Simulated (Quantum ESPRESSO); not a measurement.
# Magnetic state of BaFeO3 from several starts, part 2 of 3

Does BaFeO3 prefer parallel or opposed moments, or none?

Quantum ESPRESSO 7.5; PBE with U = 4.5 eV on Fe d (ortho-atomic projectors); plane waves with GBRV 1.5 PBE potentials, no spin-orbit coupling.

So far, absolute magnetization (μB): step 2 (run 1 (ferro +)) 4.38.

### Step 3. Run 2 (antiferro q=(1/2,1/2,1/2) +−)

The cell is doubled to 10 atoms to hold this order. The wavevector q is in fractions of the reciprocal vectors of the crystal's primitive cell, as the cells of these inputs are built from it; moments change sign between cells as cos(2π q·R).

Contents of pw.in:

```
&CONTROL
  calculation = 'scf'
  prefix = 'pwscf'
  outdir = './tmp'
  pseudo_dir = './pseudo'
  disk_io = 'nowf'
/
&SYSTEM
  ibrav = 0
  celldm(1) = 8
  nat = 10
  ntyp = 4
  ecutwfc = 40
  ecutrho = 280
  nbnd = 58
  occupations = 'smearing'
  smearing = 'fd'
  degauss = 0.00367493
  nspin = 2
  starting_magnetization(1) = 0
  starting_magnetization(2) = 0.25
  starting_magnetization(3) = -0.25
  starting_magnetization(4) = 0
/
&ELECTRONS
  conv_thr = 2d-08
  electron_maxstep = 150
  mixing_beta = 0.3
/
ATOMIC_SPECIES
Ba    137.3270 ba_pbe_v1.uspp.F.UPF
Fe1    55.8450 fe_pbe_v1.5.uspp.F.UPF
Fe2    55.8450 fe_pbe_v1.5.uspp.F.UPF
O      15.9990 o_pbe_v1.2.uspp.F.UPF
CELL_PARAMETERS alat
   1.8668446939339    0.0000000000000    0.0000000000000
   0.9334223469669    0.9334223469669    0.0000000000000
   0.9334223469669    0.0000000000000    0.9334223469669
ATOMIC_POSITIONS crystal
Ba      0.0000000000    0.0000000000    0.0000000000
Ba      0.5000000000    0.0000000000    0.0000000000
Fe1     0.7500000000    0.5000000000    0.5000000000
Fe2     0.2500000000    0.5000000000    0.5000000000
O       0.5000000000    0.5000000000    0.5000000000
O       0.0000000000    0.5000000000    0.5000000000
O       0.0000000000    0.0000000000    0.5000000000
O       0.5000000000    0.0000000000    0.5000000000
O       0.0000000000    0.5000000000    0.0000000000
O       0.5000000000    0.5000000000    0.0000000000
K_POINTS automatic
3 6 6 0 0 0
HUBBARD {ortho-atomic}
U Fe1-3d 4.5000
U Fe2-3d 4.5000
```

Launch:

```
> OMP_NUM_THREADS=1 mpirun -n 4 pw.x -nk 4 -in pw.in > pw.out
```

The program printed:

```text
[banner, memory and clock lines left out]
Program PWSCF v.7.5 starts

     Message from routine setup:
     using ibrav=0 with symmetry is DISCOURAGED, use correct ibrav instead

     bravais-lattice index     =            0
     lattice parameter (alat)  =       8.0000  a.u.
     unit-cell volume          =     832.7882 (a.u.)^3
     number of atoms/cell      =           10
     number of atomic types    =            4
     number of electrons       =        88.00
     number of Kohn-Sham states=           58
     kinetic-energy cutoff     =      40.0000  Ry
     charge density cutoff     =     280.0000  Ry
     scf convergence threshold =      2.0E-08
     mixing beta               =       0.3000
     number of iterations used =            8  plain     mixing
     Exchange-correlation= SLA  PW   PBE  PBE
                           (   1   4   3   4   0   0   0)
     Hubbard projectors: ortho-atomic
     Hubbard parameters of DFT+U (Dudarev formulation) in eV:
     U(Fe1-3d) =  4.5000
     U(Fe2-3d) =  4.5000

     Internal variables: lda_plus_u =T, lda_plus_u_kind = 0

     Internal variables: orbital_resolved =F, hub_pot_fix =F, apply_U = F

     celldm(1)=   8.000000  celldm(2)=   0.000000  celldm(3)=   0.000000
     celldm(4)=   0.000000  celldm(5)=   0.000000  celldm(6)=   0.000000

     crystal axes: (cart. coord. in units of alat)
               a(1) = (   1.866845   0.000000   0.000000 )
               a(2) = (   0.933422   0.933422   0.000000 )
               a(3) = (   0.933422   0.000000   0.933422 )

     reciprocal axes: (cart. coord. in units 2 pi/alat)
               b(1) = (  0.535663 -0.535663 -0.535663 )
               b(2) = (  0.000000  1.071326  0.000000 )
               b(3) = (  0.000000  0.000000  1.071326 )

     PseudoPot. # 1 for Ba read from file:
     ba_pbe_v1.uspp.F.UPF
     Pseudo is Ultrasoft + core correction, Zval = 10.0

     PseudoPot. # 2 for Fe read from file:
     fe_pbe_v1.5.uspp.F.UPF
     Pseudo is Ultrasoft + core correction, Zval = 16.0

     PseudoPot. # 3 for Fe read from file:
     fe_pbe_v1.5.uspp.F.UPF
     Pseudo is Ultrasoft + core correction, Zval = 16.0

     PseudoPot. # 4 for O  read from file:
     o_pbe_v1.2.uspp.F.UPF
     Pseudo is Ultrasoft + core correction, Zval =  6.0

     atomic species   valence    mass     pseudopotential
     Ba               10.00   137.32700     Ba( 1.00)
     Fe1              16.00    55.84500     Fe( 1.00)
     Fe2              16.00    55.84500     Fe( 1.00)
     O                 6.00    15.99900     O ( 1.00)

     Starting magnetic structure
     atomic species   magnetization
     Ba              0.000
     Fe1             0.250
     Fe2            -0.250
     O               0.000

     48 Sym. Ops., with inversion, found (24 have fractional translation)

   Cartesian axes

     site n.     atom                  positions (alat units)
         1        Ba     tau(   1) = (   0.0000000   0.0000000   0.0000000  )
         2        Ba     tau(   2) = (   0.9334223   0.0000000   0.0000000  )
         3        Fe1    tau(   3) = (   2.3335559   0.4667112   0.4667112  )
         4        Fe2    tau(   4) = (   1.4001335   0.4667112   0.4667112  )
         5        O      tau(   5) = (   1.8668447   0.4667112   0.4667112  )
         6        O      tau(   6) = (   0.9334223   0.4667112   0.4667112  )
         7        O      tau(   7) = (   0.4667112   0.0000000   0.4667112  )
         8        O      tau(   8) = (   1.4001335   0.0000000   0.4667112  )
         9        O      tau(   9) = (   0.4667112   0.4667112   0.0000000  )
        10        O      tau(  10) = (   1.4001335   0.4667112   0.0000000  )

     number of k points=    10  Fermi-Dirac smearing, width (Ry)=  0.0037
                       cart. coord. in units 2pi/alat
        k(    1) = (   0.0000000   0.0000000   0.0000000), wk =   0.0092593
        k(    2) = (   0.0000000   0.0000000   0.1785544), wk =   0.0555556
        k(    3) = (   0.0000000   0.0000000   0.3571088), wk =   0.0555556
        k(    4) = (   0.0000000   0.0000000  -0.5356632), wk =   0.0277778
        k(    5) = (   0.0000000   0.1785544   0.1785544), wk =   0.1111111
        [... 5 further k-points ...]

     Dense  grid:    65955 G-vectors     FFT dimensions: (  80,  60,  60)

     Smooth grid:    28475 G-vectors     FFT dimensions: (  64,  45,  45)

     Check: negative core charge=   -0.000020
     Generating pointlists ...
     new r_m :   0.2723 (alat units)  2.1781 (a.u.) for type    1
     new r_m :   0.1925 (alat units)  1.5401 (a.u.) for type    2
     new r_m :   0.1925 (alat units)  1.5401 (a.u.) for type    3
     new r_m :   0.1925 (alat units)  1.5401 (a.u.) for type    4

     Initial potential from superposition of free atoms

     starting charge      85.9700, renormalised to      88.0000

     negative rho (up, down):  9.631E-02 9.631E-02

     STARTING HUBBARD OCCUPATIONS:

     =================== HUBBARD OCCUPATIONS ===================
     ------------------------ ATOM    3 ------------------------
     Tr[ns(  3)] (up, down, total) =   5.00000  0.00000  5.00000
     Atomic magnetic moment for atom   3 =   5.00000
     [... lines left out ...]
     ------------------------ ATOM    4 ------------------------
     Tr[ns(  4)] (up, down, total) =   0.00000  5.00000  5.00000
     Atomic magnetic moment for atom   4 =  -5.00000
     [... lines left out ...]
     Number of occupied Hubbard levels =   10.0000

     Atomic wfc used for Hubbard projectors are orthogonalized

     Starting wfcs are   76 randomized atomic wfcs

     Self-consistent Calculation

     iteration #  1     ecut=    40.00 Ry     beta= 0.30
     Davidson diagonalization with overlap
     ethr =  1.00E-02,  avg # of iterations =  2.0

     =================== HUBBARD OCCUPATIONS ===================
     ------------------------ ATOM    3 ------------------------
     Tr[ns(  3)] (up, down, total) =   4.52546  0.39192  4.91738
     Atomic magnetic moment for atom   3 =   4.13353
     [... lines left out ...]
     ------------------------ ATOM    4 ------------------------
     Tr[ns(  4)] (up, down, total) =   0.39191  4.52555  4.91746
     Atomic magnetic moment for atom   4 =  -4.13364
     [... lines left out ...]
     Number of occupied Hubbard levels =    9.8348

     negative rho (up, down):  9.319E-02 9.319E-02

     total energy              =    -834.44205527 Ry
     estimated scf accuracy    <       2.48199761 Ry

     total magnetization       =    -0.00 Bohr mag/cell
     absolute magnetization    =     8.46 Bohr mag/cell

     iteration #  2     ecut=    40.00 Ry     beta= 0.30
     Davidson diagonalization with overlap
     ethr =  2.82E-03,  avg # of iterations =  2.0

     negative rho (up, down):  9.197E-02 9.197E-02

     total energy              =    -834.77673166 Ry
     estimated scf accuracy    <       2.65137278 Ry

     total magnetization       =    -0.00 Bohr mag/cell
     absolute magnetization    =     6.57 Bohr mag/cell

     [... further iterations left out ...]

     iteration # 12     ecut=    40.00 Ry     beta= 0.30
     Davidson diagonalization with overlap
     ethr =  2.77E-10,  avg # of iterations =  2.0

     negative rho (up, down):  8.597E-02 8.597E-02

     total energy              =    -835.16808189 Ry
     estimated scf accuracy    <       0.00000004 Ry

     total magnetization       =    -0.00 Bohr mag/cell
     absolute magnetization    =     8.03 Bohr mag/cell

     iteration # 13     ecut=    40.00 Ry     beta= 0.30
     Davidson diagonalization with overlap
     ethr =  4.61E-11,  avg # of iterations =  2.0

     negative rho (up, down):  8.597E-02 8.597E-02

     Magnetic moment per site  (integrated on atomic sphere of radius R)
     atom   1 (R=0.272)  charge=  6.7981  magn=  0.0000
     atom   2 (R=0.272)  charge=  6.7981  magn=  0.0000
     atom   3 (R=0.193)  charge= 12.9583  magn=  3.5985
     atom   4 (R=0.193)  charge= 12.9583  magn= -3.5985
     atom   5 (R=0.193)  charge=  5.3898  magn=  0.0000
     atom   6 (R=0.193)  charge=  5.3898  magn=  0.0000
     atom   7 (R=0.193)  charge=  5.3898  magn=  0.0000
     atom   8 (R=0.193)  charge=  5.3898  magn=  0.0000
     atom   9 (R=0.193)  charge=  5.3898  magn=  0.0000
     atom  10 (R=0.193)  charge=  5.3898  magn=  0.0000

     End of self-consistent calculation

     =================== HUBBARD OCCUPATIONS ===================
     ------------------------ ATOM    3 ------------------------
     Tr[ns(  3)] (up, down, total) =   4.81869  0.94062  5.75931
     Atomic magnetic moment for atom   3 =   3.87807
     [... lines left out ...]
     ------------------------ ATOM    4 ------------------------
     Tr[ns(  4)] (up, down, total) =   0.94060  4.81868  5.75927
     Atomic magnetic moment for atom   4 =  -3.87808
     [... lines left out ...]
     Number of occupied Hubbard levels =   11.5186

     [... lines left out ...]
     the Fermi energy is    10.5794 ev

!    total energy              =    -835.16808197 Ry
     estimated scf accuracy    <          9.2E-09 Ry
     smearing contrib. (-TS)   =      -0.00299410 Ry
     internal energy E=F+TS    =    -835.16508788 Ry

     The total energy is F=E-TS. E is the sum of the following terms:
     one-electron contribution =    -406.33117998 Ry
     hartree contribution      =     254.96365789 Ry
     xc contribution           =    -158.09296250 Ry
     ewald contribution        =    -525.99848212 Ry
     Hubbard energy            =       0.29387884 Ry

     total magnetization       =     0.00 Bohr mag/cell
     absolute magnetization    =     8.03 Bohr mag/cell

     convergence has been achieved in  13 iterations
```

The job ended after 71 s (4 MPI ranks of Intel Xeon Platinum 8375C at 2.90GHz (Ice Lake), shared host; peak memory 0.9 GiB).

Spin moment in the atom's sphere by atom:

```csv
atom,spin moment in the atom's sphere (μB)
Ba1,0.00
Ba2,0.00
Fe3,3.60
Fe4,-3.60
O5,0.00
O6,0.00
O7,0.00
O8,0.00
O9,0.00
O10,0.00
```

Read from the output:

| Property | Result |
| --- | --- |
| smearing term TS | 0.04074 eV |
| magnetization | 0 μB |
| absolute magnetization | 8.026 μB |
| final state | antiferromagnetic |

### Step 4. Start 3: antiferro q=(0,1/2,1/2) +−

This order needs a doubled cell of 10 atoms.

Contents of pw.in:

```
&CONTROL
  calculation = 'scf'
  prefix = 'pwscf'
  outdir = './tmp'
  pseudo_dir = './pseudo'
  disk_io = 'nowf'
/
&SYSTEM
  ibrav = 0
  celldm(1) = 8
  nat = 10
  ntyp = 4
  ecutwfc = 40
  ecutrho = 280
  nbnd = 58
  occupations = 'smearing'
  smearing = 'fd'
  degauss = 0.00367493
  nspin = 2
  starting_magnetization(1) = 0
  starting_magnetization(2) = 0.25
  starting_magnetization(3) = -0.25
  starting_magnetization(4) = 0
/
&ELECTRONS
  conv_thr = 2d-08
  electron_maxstep = 150
  mixing_beta = 0.3
/
ATOMIC_SPECIES
Ba    137.3270 ba_pbe_v1.uspp.F.UPF
Fe1    55.8450 fe_pbe_v1.5.uspp.F.UPF
Fe2    55.8450 fe_pbe_v1.5.uspp.F.UPF
O      15.9990 o_pbe_v1.2.uspp.F.UPF
CELL_PARAMETERS alat
   0.9334223469669    0.0000000000000    0.0000000000000
   0.0000000000000    1.8668446939339    0.0000000000000
   0.0000000000000    0.9334223469669    0.9334223469669
ATOMIC_POSITIONS crystal
Ba      0.0000000000    0.0000000000    0.0000000000
Ba      0.0000000000    0.5000000000    0.0000000000
Fe1     0.5000000000    0.0000000000    0.5000000000
Fe2     0.5000000000    0.5000000000    0.5000000000
O       0.0000000000    0.0000000000    0.5000000000
O       0.0000000000    0.5000000000    0.5000000000
O       0.5000000000    0.7500000000    0.5000000000
O       0.5000000000    0.2500000000    0.5000000000
O       0.5000000000    0.2500000000    0.0000000000
O       0.5000000000    0.7500000000    0.0000000000
K_POINTS automatic
6 3 6 0 0 0
HUBBARD {ortho-atomic}
U Fe1-3d 4.5000
U Fe2-3d 4.5000
```

The program printed:

```text
     [... lines left out ...]
Program PWSCF v.7.5 starts
     [... lines left out ...]
     number of atoms/cell      =           10
     [... lines left out ...]
     number of electrons       =        88.00
     number of Kohn-Sham states=           58
     kinetic-energy cutoff     =      40.0000  Ry
     charge density cutoff     =     280.0000  Ry
     scf convergence threshold =      2.0E-08
     [... lines left out ...]
     16 Sym. Ops., with inversion, found ( 8 have fractional translation)
     [... lines left out ...]
     number of k points=    24  Fermi-Dirac smearing, width (Ry)=  0.0037
     [... lines left out ...]
     iteration # 14     ecut=    40.00 Ry     beta= 0.30
     [... lines left out ...]
     Magnetic moment per site  (integrated on atomic sphere of radius R)
     atom   1 (R=0.272)  charge=  6.7995  magn=  0.0000
     atom   2 (R=0.272)  charge=  6.7995  magn= -0.0000
     atom   3 (R=0.193)  charge= 12.9452  magn=  3.5985
     atom   4 (R=0.193)  charge= 12.9452  magn= -3.5985
     atom   5 (R=0.193)  charge=  5.3899  magn=  0.0732
     atom   6 (R=0.193)  charge=  5.3899  magn= -0.0732
     atom   7 (R=0.193)  charge=  5.3944  magn= -0.0000
     atom   8 (R=0.193)  charge=  5.3944  magn= -0.0000
     atom   9 (R=0.193)  charge=  5.3944  magn= -0.0000
     atom  10 (R=0.193)  charge=  5.3944  magn= -0.0000
     [... lines left out ...]
     Tr[ns(  3)] (up, down, total) =   4.80909  0.93566  5.74475
     [... lines left out ...]
     Tr[ns(  4)] (up, down, total) =   0.93567  4.80909  5.74477
     [... lines left out ...]
     the Fermi energy is    10.5914 ev
!    total energy              =    -835.18235721 Ry
     estimated scf accuracy    <       0.00000002 Ry
     smearing contrib. (-TS)   =      -0.00314689 Ry
     [... lines left out ...]
     total magnetization       =    -0.00 Bohr mag/cell
     absolute magnetization    =     8.34 Bohr mag/cell
     convergence has been achieved in  14 iterations
```

Elapsed: 1.7 min, on 4 MPI ranks; peak memory 1 GiB.

Spin moment in the atom's sphere by atom:

```csv
atom,spin moment in the atom's sphere (μB)
Ba1,0.00
Ba2,0.00
Fe3,3.60
Fe4,-3.60
O5,0.07
O6,-0.07
O7,0.00
O8,0.00
O9,0.00
O10,0.00
```

This step gave:

| Item | Value |
| --- | --- |
| smearing term TS | 0.04282 eV |
| magnetization | 0 μB |
| absolute magnetization | 8.337 μB |
| final state | antiferromagnetic |

[end of part 2 of 3]

[Logs and program files are shortened in this print: banners, set-up blocks, solver, clock and traceback lines can be left out without a mark of their own.]

[Logs are printed without paths, hosts, clocks, repeated set-up lines and the standing remarks that a program may print on its own settings, such as how far it seeks lower states.]

[Hosts, paths, dates, database ids (printed as entryN), source tags and the programs' standing remarks are cut or masked in the printed files.]

[Where a cell is said to come from a database of computed structures, the database is the Materials Project.]
